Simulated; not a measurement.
## Phonons of NbC (Niobocarbide, Fm-3m) against volume

Wanted: Grüneisen parameters and pressure coefficients of the modes of NbC (Niobocarbide, Fm-3m).

Calculated with an electronic-structure code; DFT LDA, scalar-relativistic, plane waves, PAW; PAW set soft_1.

## (1) Starting point

Symmetry: Fm-3m, No. 225, cubic system. The conventional cell has a = 4.469 Å, b = 4.469 Å, c = 4.469 Å, α = 90.00°, β = 90.00°, γ = 90.00°. C has 6 Nb at 2.23 Å nearest. Nearest to Nb lie 6 C at 2.23 Å. Farther neighbours are not listed.

## (2) A rough relaxation first

The start is far from rest, so a relaxation with loose tolerances brings it close first.

input.yaml

```yaml
crystal:
  lattice:
    - [0.0, 2.23455, 2.23455]
    - [2.23455, 0.0, 2.23455]
    - [2.23455, 2.23455, 0.0]
  atoms:
    - { symbol: C, position: [0.5, 0.5, 0.5] }
    - { symbol: Nb, position: [0.0, 0.0, 0.0] }
kpoints:
  mp_grid: { grid: [8, 8, 8] }
hamiltonian:
  xc: lda
  pseudopotentials: { kind: paw, paw: { folder: soft_1 }, xc_functional: pbe }
scf:
  occupations: { method: gaussian, width: 0.1 }
output:
  forces: true
  stress: true
  eigenvalues: true
relax:
  adjacent_minimum: "off"
  f_tol: 0.05
  max_steps: 80
  cell: { stress_tol: 0.5 }
```

Launch:

```
dft run input.yaml --threads 4 --pin off --max-ram 10240MiB --backend cpu --events-out ev --progress --plain --runs-dir out
```

Numbers of over 12 decimals in the logs are rounded to 6 here.

The log of the run:

```text
The last accepted step is kept in <dir> (removed where the run ends without a failure and the disk answers)
Engine: dft, aarch64-unknown-linux-gnu
Pseudopotentials: kind: paw
Pseudopotential: C, paw, valence charge 4, recommended cutoff 420 eV (normal), soft_1/C.paw
Pseudopotential: Nb, paw, valence charge 13, recommended cutoff 420 eV (normal), soft_1/Nb.paw
Functional definition: SPW92
[...]
--- Relaxed structure (3 steps of the walk, 3 accepted, 1 SCFs on fresh bases) ---
  F+E_penalty+E_count = -4686.86165543 eV   max|allowed force component| = 1.617e-29 eV/Å   (the final SCF, on the basis selected at the relaxed cell)
  cell:  # Å, volume = 21.7095 Å³
    - [0, 2.214149, 2.214149]
    - [2.214149, 0, 2.214149]
    - [2.214149, 2.214149, 0.0]
  atoms:
    - { symbol: C, position: [0.500000, 0.500000, 0.500000] }
    - { symbol: Nb, position: [0, 0, 0] }
[key lines of the parts left out:]
SCF converged after 7 iterations
Free energy (F): -4686.861655 eV
Fermi energy:    19.254698 eV
P = ⅓ Tr σ = -0.2707 GPa (-2.707 kbar)
```

Run time: 1.3 s. Hardware: 4 threads of Arm Neoverse V1, shared host; peak memory 0.28 GiB; 3.9 s of CPU time.

The steps of the relaxation:

```
step  energy less that of the first step (eV)  largest force component (eV/Å)  pressure (GPa)  volume (Å³)
   1                                   0.0000                          0.0000           -8.89        22.32
   2                                  -0.0133                          0.0000            5.28        21.37
   3                                  -0.0183                          0.0000           -0.23        21.71
  4*                                  -0.0177                          0.0000           -0.27        21.71
```

Relaxation steps marked * repeat the geometry before them on a plane-wave basis chosen anew for their cell, so energy and pressure can jump there.

The run keeps the 48 symmetry operations that it works with, so distortions that break them were not tested.

```
conventional cell, symmetrised  before  after  change
                         a (Å)   4.469  4.428  -0.9 %
                         b (Å)   4.469  4.428  -0.9 %
                         c (Å)   4.469  4.428  -0.9 %
              volume (Å³/atom)   11.16  10.85  -2.7 %
```

The relaxed structure:

```xyz
2
Lattice="0.0000 2.2141 2.2141 2.2141 0.0000 2.2141 2.2141 2.2141 0.0000" Properties=species:S:1:pos:R:3 pbc="T T T"
C     2.2141    2.2141    2.2141
Nb    0.0000    0.0000    0.0000
```

Numbers from this step:

```
pressure          : -0.2707 GPa
volume per atom   : 10.85 Å³
gap on the k-mesh : 0 eV
```

In this step the volume went from 11.16 to 10.85 Å³/atom.

## (3) Bringing the structure to rest

Harmonic phonons are second derivatives at a point where the forces vanish, and they are wanted at zero stress, so atoms and cell are relaxed first.

input.yaml, the sections that differ from step 2:

```yaml
crystal:
  lattice:
    - [0.0, 2.2141489242, 2.2141489242]
    - [2.2141489242, 0.0, 2.2141489242]
    - [2.2141489242, 2.2141489242, 0.0]
  atoms:
    - { symbol: C, position: [0.5, 0.5, 0.5] }
    - { symbol: Nb, position: [0.0, 0.0, 0.0] }
kpoints:
  mp_grid: { grid: [16, 16, 16] }
relax:
  adjacent_minimum: "off"
  f_tol: 0.005
  max_steps: 80
  cell: { stress_tol: 0.05 }
# hamiltonian, scf, output: as in step 2
```

The log of the run:

```text
[...]
Crystal: 2 atoms, lattice volume = 21.710 Å³
Basis set: ecut = 420 eV, 411 PW (Γ)
Bands: 13, of which v1, the nominal top of the filled ones, is band 9 counted from 1 (8 counted from 0)
Symmetry: 48 space group operations
[...]
k-points: 145 of 4096
[...]
k-point 144: bands = [... 5 lower, 14.3861, 14.7012, 14.7012, 20.7188, 20.7188, 22.5283, 24.5471, 24.8879]
--- Relaxed structure (3 steps of the walk, 3 accepted, 1 SCFs on fresh bases) ---
[...]
cell:  # Å, volume = 21.6903 Å³
    - [0, 2.213495, 2.213495]
    - [2.213495, 0, 2.213495]
    - [2.213495, 2.213495, 0]
  atoms:
    - { symbol: C, position: [0.5, 0.5, 0.5] }
    - { symbol: Nb, position: [0, 0, 0] }
[key lines of the parts left out:]
SCF converged after 7 iterations
Free energy (F): -4686.868604 eV
Fermi energy:    19.111645 eV
P = ⅓ Tr σ = -0.0015 GPa (-0.015 kbar)
```

The job ended after 3.3 s (4 threads; peak memory 0.34 GiB; 12 s of CPU time).

Little changed from the start: no atom moved by 0.005 Å and no cell edge by 0.1 %.

This step gave:

```yaml
pressure: -0.001528 GPa
```

In this step the volume went from 10.85 to 10.85 Å³/atom.

## (4) Tight relaxation

Phonons need small forces and stress, so the relaxation is finished with tight tolerances on 16×16×16 k points.

input.yaml, the sections that differ from step 3:

```yaml
crystal:
  lattice:
    - [0.0, 2.2134951934, 2.2134951934]
    - [2.2134951934, 0.0, 2.2134951934]
    - [2.2134951934, 2.2134951934, 0.0]
  atoms:
    - { symbol: C, position: [0.5, 0.5, 0.5] }
    - { symbol: Nb, position: [0.0, 0.0, 0.0] }
scf:
  occupations: { method: methfessel_paxton, width: 0.2 }
relax:
  adjacent_minimum: "off"
  f_tol: 0.001
  max_steps: 60
  cell: { stress_tol: 0.01 }
# kpoints, hamiltonian, output: as in step 3
```

The log of the run:

```text
[...]
Crystal: 2 atoms, lattice volume = 21.690 Å³
Basis set: ecut = 420 eV, 411 PW (Γ)
Bands: 13, of which v1, the nominal top of the filled ones, is band 9 counted from 1 (8 counted from 0)
Symmetry: 48 space group operations
[...]
k-points: 145 of 4096
[...]
k-point 144: bands = [... 5 lower, 14.3873, 14.7025, 14.7025, 20.7203, 20.7203, 22.5300, 24.5490, 24.8900, ... 4 higher]
--- Relaxed structure (2 steps of the walk, 2 accepted, 1 SCFs on fresh bases) ---
[...]
cell:  # Å, volume = 21.6888 Å³
    - [0.0, 2.213445, 2.213445]
    - [2.213445, 0, 2.213445]
    - [2.213445, 2.213445, 0]
  atoms:
    - { symbol: C, position: [0.5, 0.5, 0.5] }
    - { symbol: Nb, position: [0, 0, 0] }
[key lines of the parts left out:]
SCF converged after 4 iterations
Free energy (F): -4686.866818 eV
Fermi energy:    19.119380 eV
P = ⅓ Tr σ = 0.0073 GPa (0.073 kbar)
```

Run time: 2.8 s. Hardware: 4 threads; peak memory 0.34 GiB; 9.9 s of CPU time.

Little changed from the start: no atom moved by 0.005 Å and no cell edge by 0.1 %.

This step gave:

| Item | Value |
| --- | --- |
| pressure | 0.007305 GPa |
| volume per atom | 10.84 Å³ |

The forces vanish by symmetry and the pressure is 0.007 GPa, within the tolerances set. The cell now holds 10.84 Å³/atom.

## (5) Zone-centre response at rest

The force constants come from the linear response of the density to a displacement.

The modes at rest are the reference of the series.

input.yaml, the sections that differ from step 4:

```yaml
crystal:
  lattice:
    - [0.0, 2.2134451108, 2.2134451108]
    - [2.2134451108, 0.0, 2.2134451108]
    - [2.2134451108, 2.2134451108, 0.0]
  atoms:
    - { symbol: C, position: [0.5, 0.5, 0.5] }
    - { symbol: Nb, position: [0.0, 0.0, 0.0] }
output:
  eigenvalues: true
phonons:
  method: dfpt
# kpoints, hamiltonian, scf: as in step 4
# relax: removed
```

The log of the run:

```text
[...]
Crystal: 2 atoms, lattice volume = 21.689 Å³
Basis set: ecut = 420 eV, 411 PW (Γ), exchange–correlation on 48×48×48 points (8 copies of the dense FFT grid, shifted against one another)
Bands: 13, of which v1, the nominal top of the filled ones, is band 9 counted from 1 (8 counted from 0)
Symmetry: 48 space group operations
k-points: 349 of 4096 (irreducible under 8 space group operations, time reversal used)
[...]
SCF iter   1: F=—  HF=-4689.125387 eV  |F-HF|=—  |Δ(HF+E_count)|=         —  Δρ=1.68e-1  dr2=8.72e0  ethr=3.10e-3  ⟨swp⟩=5.0  Hψ=48773  notcnv=0  defer=4
[...]
SCF iter   9: F=-4686.866818 eV  HF=-4686.866818 eV  |F-HF|=2.73e-12  |Δ(HF+E_count)|=  3.64e-12  S|Δr|=    0.00e0  Δρ=1.32e-7  dr2=5.40e-12  ethr=1.00e-12  ⟨swp⟩=10.5  Hψ=29925  notcnv=0
SCF 1 converged in 9 iterations: F = -4686.866818 eV  dr2 = 5.40e-12
[...]
DFPT response loops at Γ: preconditioner auto → Kerker (q_TF=auto, 2.620 Å⁻¹) (partly filled bands, converged f_vac=0.000); β = 1.00, the filter's whole step (`scf.mixing.beta` (0.50) is not read by the response loops under this deck's `scf.mixing.preconditioner`; to damp them name `kerker` or `kerker_dos`, under which they read `scf.mixing.beta`, and type it under 1.00, their step now; both keys bind the ground state too); Broyden in place of MSR1
SCF converged after 9 iterations
[...]
Free energy (F): -4686.866818 eV
[...]
Internal energy: -4686.866613 eV  (E = F + TS)
E sigma→0 (E₀):  -4686.866767 eV
Entropy (-TS):   -0.000205 eV (-0.103 meV/atom)
Fermi energy:    19.119379 eV
Step filling:    the computed levels leave a gap of 0.0000 eV = 0.0 smearing widths at the electron count; against every level under it full and every level over it empty, smearing changes F+E_penalty+E_count by +0.083 meV and its σ→0 estimate by +0.134 meV
[...]
--- Band table (eV; the first three rows and the last of 349) ---
  k-point 0: bands = [... 5 lower, 17.7537, 17.7537, 17.7537, 18.9015, 18.9015, 18.9015, 19.5144, 19.5144, ... 4 higher]
  k-point 1: bands = [... 5 lower, 17.2885, 17.5909, 17.5909, 18.3031, 18.3031, 19.1765, 20.4791, 20.4791, ... 4 higher]
  k-point 2: bands = [... 5 lower, 16.3973, 16.7940, 16.7940, 18.3729, 18.3729, 19.5700, 21.8054, 21.8054, ... 4 higher]
  k-point 348: bands = [... 5 lower, 14.3873, 14.7025, 14.7025, 20.7203, 20.7203, 22.5300, 24.5490, 24.8900, ... 4 higher]
--- Phonons (Γ-DFPT): 2 representative perturbations + reference, on 349 of 4096 k-points (Σ response iterations 6) ---
  k mesh reduced under 8 symmetry operations, with k and −k counted as one. Each operation leaves every solved perturbation unchanged. A smaller set is not used because it would not reduce the number of displacements times k-points to solve
  ASR residual: 9.302e-5 → 0.000e0 eV/Å²; symmetrization residual: 1.277e-8 eV/Å²
  ASR residual per site (eV/Å²): 2.25e-5 9.30e-5
  Γ frequencies (cm⁻¹): 0.00 0.00 0.00 554.57 554.57 554.57
  non-analytic LO–TO correction: not included (Born effective charges unavailable; polar crystals: no LO–TO splitting at Γ)
```

Elapsed: 8.7 s, on 4 threads; peak memory 0.57 GiB; 32 s of CPU time.

The column dr2 measures how far the density is from self-consistency, as an energy; F and HF (Harris–Foulkes) agree once it is small.

This step gave:

```yaml
sum_rule_residual_before_enforcement: 9.30e-5 eV/Å²
point_group: m-3m
highest_optical_mode_at_the_zone_centre_no_lo_to_term: 554.6 cm⁻¹
lowest_optical_zone_centre_mode: 554.6 cm⁻¹
```

Patterns of degenerate modes are one choice out of their space. The modes at Γ (shares of kinetic energy by element, %):

```
mode  frequency (cm⁻¹)  symmetry  C %  Nb %
   1               0.0  acoustic   11    89
   2               0.0  acoustic   11    89
   3               0.0  acoustic   11    89
   4             554.6       T1u   89    11
   5             554.6       T1u   89    11
   6             554.6       T1u   89    11
```

Displacements in mode 4 (554.6 cm⁻¹), the largest set to 1:
```
C1   0.00  0.00  1.00
Nb2  0.00  0.00 -0.13
```

Before it was imposed, the acoustic sum rule was missed by 9.3e-5 eV/Å². Small misses are needed for a sound result but don't prove that mesh and cutoff are converged. The lowest optical mode is real, 555 cm⁻¹.

## (6) Ground state of a member: 1.06 times the volume at rest

The cell is set to 1.06 times the volume at rest; symmetry leaves nothing else free, so this is a single point.

input.yaml, the sections that differ from step 5:

```yaml
crystal:
  lattice:
    - [0.0, 2.2568570167, 2.2568570167]
    - [2.2568570167, 0.0, 2.2568570167]
    - [2.2568570167, 2.2568570167, 0.0]
  atoms:
    - { symbol: C, position: [0.5, 0.5, 0.5] }
    - { symbol: Nb, position: [0.0, 0.0, 0.0] }
output:
  forces: true
  stress: true
  eigenvalues: true
# kpoints, hamiltonian, scf: as in step 5
# phonons: removed
```

The log of the run:

```text
[...]
Crystal: 2 atoms, lattice volume = 22.990 Å³
Basis set: ecut = 420 eV, 459 PW (Γ)
Bands: 13, of which v1, the nominal top of the filled ones, is band 9 counted from 1 (8 counted from 0)
Symmetry: 48 space group operations
[...]
k-points: 145 of 4096
[...]
SCF iter   1: F=—  HF=-4689.025404 eV  |F-HF|=—  |Δ(HF+E_count)|=         —  Δρ=1.60e-1  dr2=8.81e0  ethr=3.10e-3  ⟨swp⟩=5.0  Hψ=9032  notcnv=0
[...]
SCF iter   7: F=-4686.793450 eV  HF=-4686.793450 eV  |F-HF|=3.55e-9  |Δ(HF+E_count)|=   2.54e-8  S|Δr|=    0.00e0  Δρ=6.66e-6  dr2=7.57e-9  ethr=5.88e-10  ⟨swp⟩=7.9  Hψ=11196  notcnv=0
SCF 1 converged in 7 iterations: F = -4686.793450 eV  dr2 = 7.57e-9
[...]
SCF converged after 7 iterations
[...]
Free energy (F): -4686.793450 eV
[...]
Internal energy: -4686.793260 eV  (E = F + TS)
E sigma→0 (E₀):  -4686.793403 eV
Entropy (-TS):   -0.000189 eV (-0.095 meV/atom)
Fermi energy:    17.898235 eV
[...]
--- Stress (GPa, compression-positive) ---
      -17.180066       0.000000       0.000000
       -0.000000     -17.180066      -0.000000
        0.000000       0.000000     -17.180066
  P = ⅓ Tr σ = -17.1801 GPa (-171.801 kbar)
--- Band table (eV; the first three rows and the last of 145) ---
  k-point 0: bands = [... 5 lower, 16.6331, 16.6331, 16.6331, 17.7281, 17.7281, 17.7281, 18.2419, 18.2419, ... 4 higher]
  k-point 1: bands = [... 5 lower, 16.1920, 16.4766, 16.4766, 17.1430, 17.1430, 17.9790, 19.1719, 19.1719, ... 4 higher]
  k-point 2: bands = [... 5 lower, 15.3349, 15.7192, 15.7192, 17.2068, 17.2068, 18.3373, 20.4192, 20.4192, ... 4 higher]
  k-point 144: bands = [... 5 lower, 13.4051, 13.6292, 13.6292, 19.3885, 19.3885, 20.9959, 22.8796, 23.0934, ... 4 higher]
```

Elapsed: 1.1 s, on 4 threads; peak memory 0.33 GiB.

Numbers from this step:

```yaml
pressure: -17.18 GPa
volume_per_atom: 11.50 Å³
```

The forces vanish by symmetry, at a pressure of -17.18 GPa.

## (7) Zone-centre modes of the member: 1.06 times the volume at rest

The zone-centre modes follow for 1.06 times the volume at rest.

input.yaml: that of step 6 with these lines changed.

```diff
@@ -16,4 +16,4 @@
 output:
-  forces: true
-  stress: true
   eigenvalues: true
+phonons:
+  method: dfpt
```

The log of the run:

```text
[...]
Crystal: 2 atoms, lattice volume = 22.990 Å³
Basis set: ecut = 420 eV, 459 PW (Γ), exchange–correlation on 48×48×48 points (8 copies of the dense FFT grid, shifted against one another)
Bands: 13, of which v1, the nominal top of the filled ones, is band 9 counted from 1 (8 counted from 0)
Symmetry: 48 space group operations
k-points: 349 of 4096 (irreducible under 8 space group operations, time reversal used)
[...]
SCF iter   1: F=—  HF=-4689.025546 eV  |F-HF|=—  |Δ(HF+E_count)|=         —  Δρ=1.60e-1  dr2=8.80e0  ethr=3.10e-3  ⟨swp⟩=5.0  Hψ=48909  notcnv=0
[...]
SCF iter   9: F=-4686.793450 eV  HF=-4686.793450 eV  |F-HF|=0.00e0  |Δ(HF+E_count)|=  8.19e-12  S|Δr|=    0.00e0  Δρ=5.82e-8  dr2=3.75e-13  ethr=1.00e-12  ⟨swp⟩=10.5  Hψ=29557  notcnv=0
SCF 1 converged in 9 iterations: F = -4686.793450 eV  dr2 = 3.75e-13
[...]
SCF converged after 9 iterations
[...]
Free energy (F): -4686.793450 eV
[...]
Internal energy: -4686.793261 eV  (E = F + TS)
E sigma→0 (E₀):  -4686.793403 eV
Entropy (-TS):   -0.000189 eV (-0.095 meV/atom)
Fermi energy:    17.898265 eV
[...]
--- Band table (eV; the first three rows and the last of 349) ---
  k-point 0: bands = [... 5 lower, 16.6332, 16.6332, 16.6332, 17.7281, 17.7281, 17.7281, 18.2419, 18.2419, ... 4 higher]
  k-point 1: bands = [... 5 lower, 16.1921, 16.4766, 16.4766, 17.1431, 17.1431, 17.9790, 19.1719, 19.1719, ... 4 higher]
  k-point 2: bands = [... 5 lower, 15.3349, 15.7193, 15.7193, 17.2069, 17.2069, 18.3373, 20.4192, 20.4192, ... 4 higher]
  k-point 348: bands = [... 5 lower, 13.4051, 13.6292, 13.6292, 19.3886, 19.3886, 20.9960, 22.8797, 23.0934, ... 4 higher]
[...]
ASR residual: 4.088e-5 → 0.000e0 eV/Å²; symmetrization residual: 5.652e-7 eV/Å²
  ASR residual per site (eV/Å²): 1.81e-5 4.09e-5
  Γ frequencies (cm⁻¹): 0.00 0.00 0.00 491.92 491.92 491.92
[...]
```

Wall time 8.9 s (4 threads); peak memory 0.59 GiB; 33 s of CPU time.

This step gave:

| Quantity | Value |
| --- | --- |
| sum-rule residual before enforcement | 4.09e-5 eV/Å² |
| highest optical mode at the zone centre (no LO-TO term) | 491.9 cm⁻¹ |
| lowest optical zone-centre mode | 491.9 cm⁻¹ |

Patterns of degenerate modes are one choice out of their space. The modes at Γ (shares of kinetic energy by element, %):

```
mode  frequency (cm⁻¹)  symmetry  C %  Nb %
   1               0.0  acoustic   11    89
   2               0.0  acoustic   11    89
   3               0.0  acoustic   11    89
   4             491.9       T1u   89    11
   5             491.9       T1u   89    11
   6             491.9       T1u   89    11
```

The optical mode lies at 491.9 cm⁻¹.

For the highest optical mode at the zone centre (no LO-TO term), step 5 gave 555 cm⁻¹; this run, with volume ratio 1.06, gives 492 cm⁻¹ (-11 %).

[end of part 1 of 2]

[Logs are printed without paths, hosts, clocks, repeated set-up lines and the standing remarks that a program may print on its own settings, such as how far it seeks lower states.]

[Hosts, paths, dates, database ids (printed as entryN), source tags and the programs' standing remarks are cut or masked in the printed files.]
